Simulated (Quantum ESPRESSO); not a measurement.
# Optical response of TePb, part 3 of 3

Wanted: where TePb starts to absorb, how strongly, and its refractive index.

Quantum ESPRESSO 7.5; DFT, PBE, plane waves with norm-conserving potentials (PseudoDojo), scalar-relativistic, independent-particle optical response without local fields and without the non-local commutator.

So far. Step 2 (Ground state): There is a gap, 0.74 eV on this mesh (points off the mesh can give less), so no carriers' term is needed.

**5. Dielectric function**

With the density converged, the vertical transitions are summed over the zone.

This step: DFT, PBE, plane waves with norm-conserving potentials (PseudoDojo), scalar-relativistic, independent-particle optical response without local fields and without the non-local commutator (Quantum ESPRESSO 7.5).

Input file epsilon.in:

```
&inputpp
  prefix = 'x'
  outdir = './tmp'
  calculation = 'eps'
/
&energy_grid
  smeartype = 'gauss'
  intersmear = 0.4
  wmin = 0.0
  wmax = 22
  nw = 500
/
```

Launch:

```sh
$ mpirun -n 4 epsilon.x -nk 4 -in epsilon.in
```

The program printed:

```text
[banner, memory and clock lines left out]

     Broadcasting variables...

     IMPORTANT: XC functional enforced from input :
     Exchange-correlation= PBE
                           (   1   4   3   4   0   0   0)
     Any further DFT definition will be discarded

     G-vector sticks info

     Fermi energy [eV] is:  8.96644
     The system is a dielectric...
     metallic system: redefining wmin =     0.000000

     Performing eps calculation...

     xx,yy,zz plasmon frequences [eV] are:    12.769553768   12.769553697   12.769553737
```

The job ended after 2.8 s (4 MPI ranks of Arm Neoverse V1, shared host; peak memory 0.05 GiB).

Numbers from this step:

```
electronic dielectric constant ε∞, mean over x, y and z (by symmetry where fewer were run) : 20.64
centre of weight of the strongest loss peak in the window                                  : 13.62 eV
```

Some rows of epsi_x.dat:

```text
# energy grid [eV]     epsi_x  epsi_y  epsi_z
#
    0.176352705    0.367307392    0.367307392    0.367307392
    1.234468938   10.203007360   10.203007359   10.203007360
    2.292585170   32.419039513   32.419039513   32.419039514
    3.350701403    6.586868225    6.586868223    6.586868224
    4.408817635    2.544269644    2.544269642    2.544269643
    5.466933868    2.329507913    2.329507910    2.329507911
    6.525050100    3.265615372    3.265615370    3.265615371
    7.583166333    2.269767992    2.269767988    2.269767990
    8.641282565    1.479332763    1.479332759    1.479332761
    9.699398798    1.211708188    1.211708183    1.211708186
   10.757515030    0.877117088    0.877117083    0.877117086
   11.815631263    0.545650983    0.545650976    0.545650980
   12.873747495    0.412045989    0.412045981    0.412045985
   13.931863727    0.302295360    0.302295351    0.302295356
   14.989979960    0.285653348    0.285653338    0.285653343
   16.048096192    0.215705754    0.215705743    0.215705749
   17.106212425    0.154196303    0.154196291    0.154196298
   18.164328657    0.156613805    0.156613790    0.156613798
   19.222444890    0.136200848    0.136200831    0.136200841
   20.280561122    0.129083292    0.129083271    0.129083283
   21.338677355    0.112891099    0.112891073    0.112891089
```

The Im ε, any direction has structure finer than the step of the table below, so its rows give means over 1 eV, whole bins alone (the curve runs from 0 to 22 eV). Peaks (eV: height): 1.9: 43.8.

Sum at mesh points, not converged in k; values under the direct gap are tails of Lorentzian lines. The Im ε, any direction by photon energy; means over each step:

```
photon energy (eV)  Im ε, any direction
                 1                 6.87
                 2                 33.3
                 3                 10.7
                 4                 3.60
                 5                 2.05
                 6                 3.15
                 7                 3.39
                 8                 1.80
                 9                 1.34
                10                 1.07
                11                0.722
                12                0.540
                13                0.402
                14                0.318
                15                0.279
                16                0.216
                17                0.158
                18                0.152
                19                0.137
                20                0.119
                21                0.134
```

Sum at mesh points, not converged in k. The reflectivity at normal incidence, any direction by photon energy; read off at these points:

```
photon energy (eV)  reflectivity at normal incidence, any direction (%)
              0.00                                                 40.9
              0.50                                                 42.1
              1.00                                                 46.1
              1.50                                                 52.7
              2.00                                                 63.3
              2.50                                                 68.7
              2.78                                                 70.3
              3.00                                                 67.3
              3.50                                                 63.5
              4.00                                                 61.3
              4.50                                                 52.6
              5.00                                                 34.6
              5.50                                                 19.4
              6.00                                                 22.2
              6.50                                                 26.3
              7.00                                                 33.2
              7.50                                                 43.0
              7.58                                                 43.6
              8.00                                                 39.8
              8.50                                                 34.7
              9.00                                                 34.8
              9.50                                                 32.0
             10.00                                                 33.9
             10.40                                                 36.0
             10.50                                                 34.9
             11.00                                                 35.8
             11.15                                                 36.9
             11.50                                                 30.9
             12.00                                                 24.5
             12.50                                                 27.8
             13.00                                                 22.8
             13.50                                                 18.5
             14.00                                                 14.9
             14.50                                                 11.7
             15.00                                                 9.04
             15.50                                                 8.62
             16.00                                                 7.58
             16.50                                                 5.63
             17.00                                                 4.03
             17.50                                                 3.30
             18.00                                                 2.55
             18.50                                                 2.39
             19.00                                                 1.97
             19.50                                                 1.77
             20.00                                                 1.28
             20.50                                                 1.16
             21.00                                                 1.32
             21.50                                                 1.03
             22.00                                                0.984
```

Sum at mesh points, not converged in k; values under the direct gap are tails of Lorentzian lines. The loss function −Im 1/ε at q → 0, any direction by energy loss; read off at these points:

energy loss (eV), loss function −Im 1/ε at q → 0, any direction and a bar:
```
      0.0       0.00 
      1.0       0.01 
      2.0       0.02 
      3.0       0.06 #
      4.0       0.12 #
      5.0       0.43 #####
      5.2       0.50 #####
      6.0       0.30 ###
      7.0       0.25 ###
      8.0       0.37 ####
      9.0       0.54 ######
     10.0       0.66 #######
     11.0       0.93 ##########
     12.0       1.69 ##################
     13.0       2.69 #############################
     13.8       2.80 ##############################
     14.0       2.65 ############################
     15.0       1.77 ###################
     16.0       1.45 ################
     17.0       0.67 #######
     18.0       0.47 #####
     19.0       0.36 ####
     20.0       0.25 ###
     21.0       0.32 ###
     22.0       0.21 ##
```

At chosen wavelengths:

```
wavelength (nm)     n      k  R (%)     1/α
           1550  4.94  0.279   44.1  441 nm
            800  5.92  1.788   53.7   36 nm
            450  1.67  3.919   70.3  9.1 nm
            365  1.11  2.818   64.2   10 nm
            308  0.74  2.104   60.4   12 nm
            248  0.75  1.230   34.6   16 nm
            193  1.23  1.329   27.0   12 nm
```

Below the direct gap, k and the depth come from the tails of the Lorentzian lines, not from transitions.

**6. Results**

```yaml
electronic_dielectric_constant_eps_infinity_mean_over_x_y_and_z_by_symmetry_where_fewer_were_run_independent_particles: 20.6
centre_of_weight_of_the_strongest_loss_peak_in_the_window_first_axis: 13.6 eV
```

At this level (PBE, independent particles) TePb has ε∞ = 20.6 and n = 4.94 at 1550 nm. Excitons and phonon-assisted transitions are missing, and so are local fields; PBE gaps are as a rule too small, which pulls the onset down and ε∞ up, while the missing spin-orbit coupling works the other way with such heavy atoms. Spin-orbit coupling is left out although heavy atoms are present. epsilon.x leaves out the commutator of the non-local potential, so its intensities are off, as a rule too high. The sum runs over mesh points 0.19 Å⁻¹ apart with no interpolation, so peaks are partly noise of the mesh; over so small a direct gap single mesh points weigh heavily, so ε∞, n and their changes from run to run can be far off.

[Machine, clock, banner and «Message from routine» lines are left out of the logs.]

[Logs are printed without paths, hosts, clocks, repeated set-up lines and the standing remarks that a program may print on its own settings, such as how far it seeks lower states.]

[Hosts, paths, dates, database ids (printed as entryN), source tags and the programs' standing remarks are cut or masked in the printed files.]
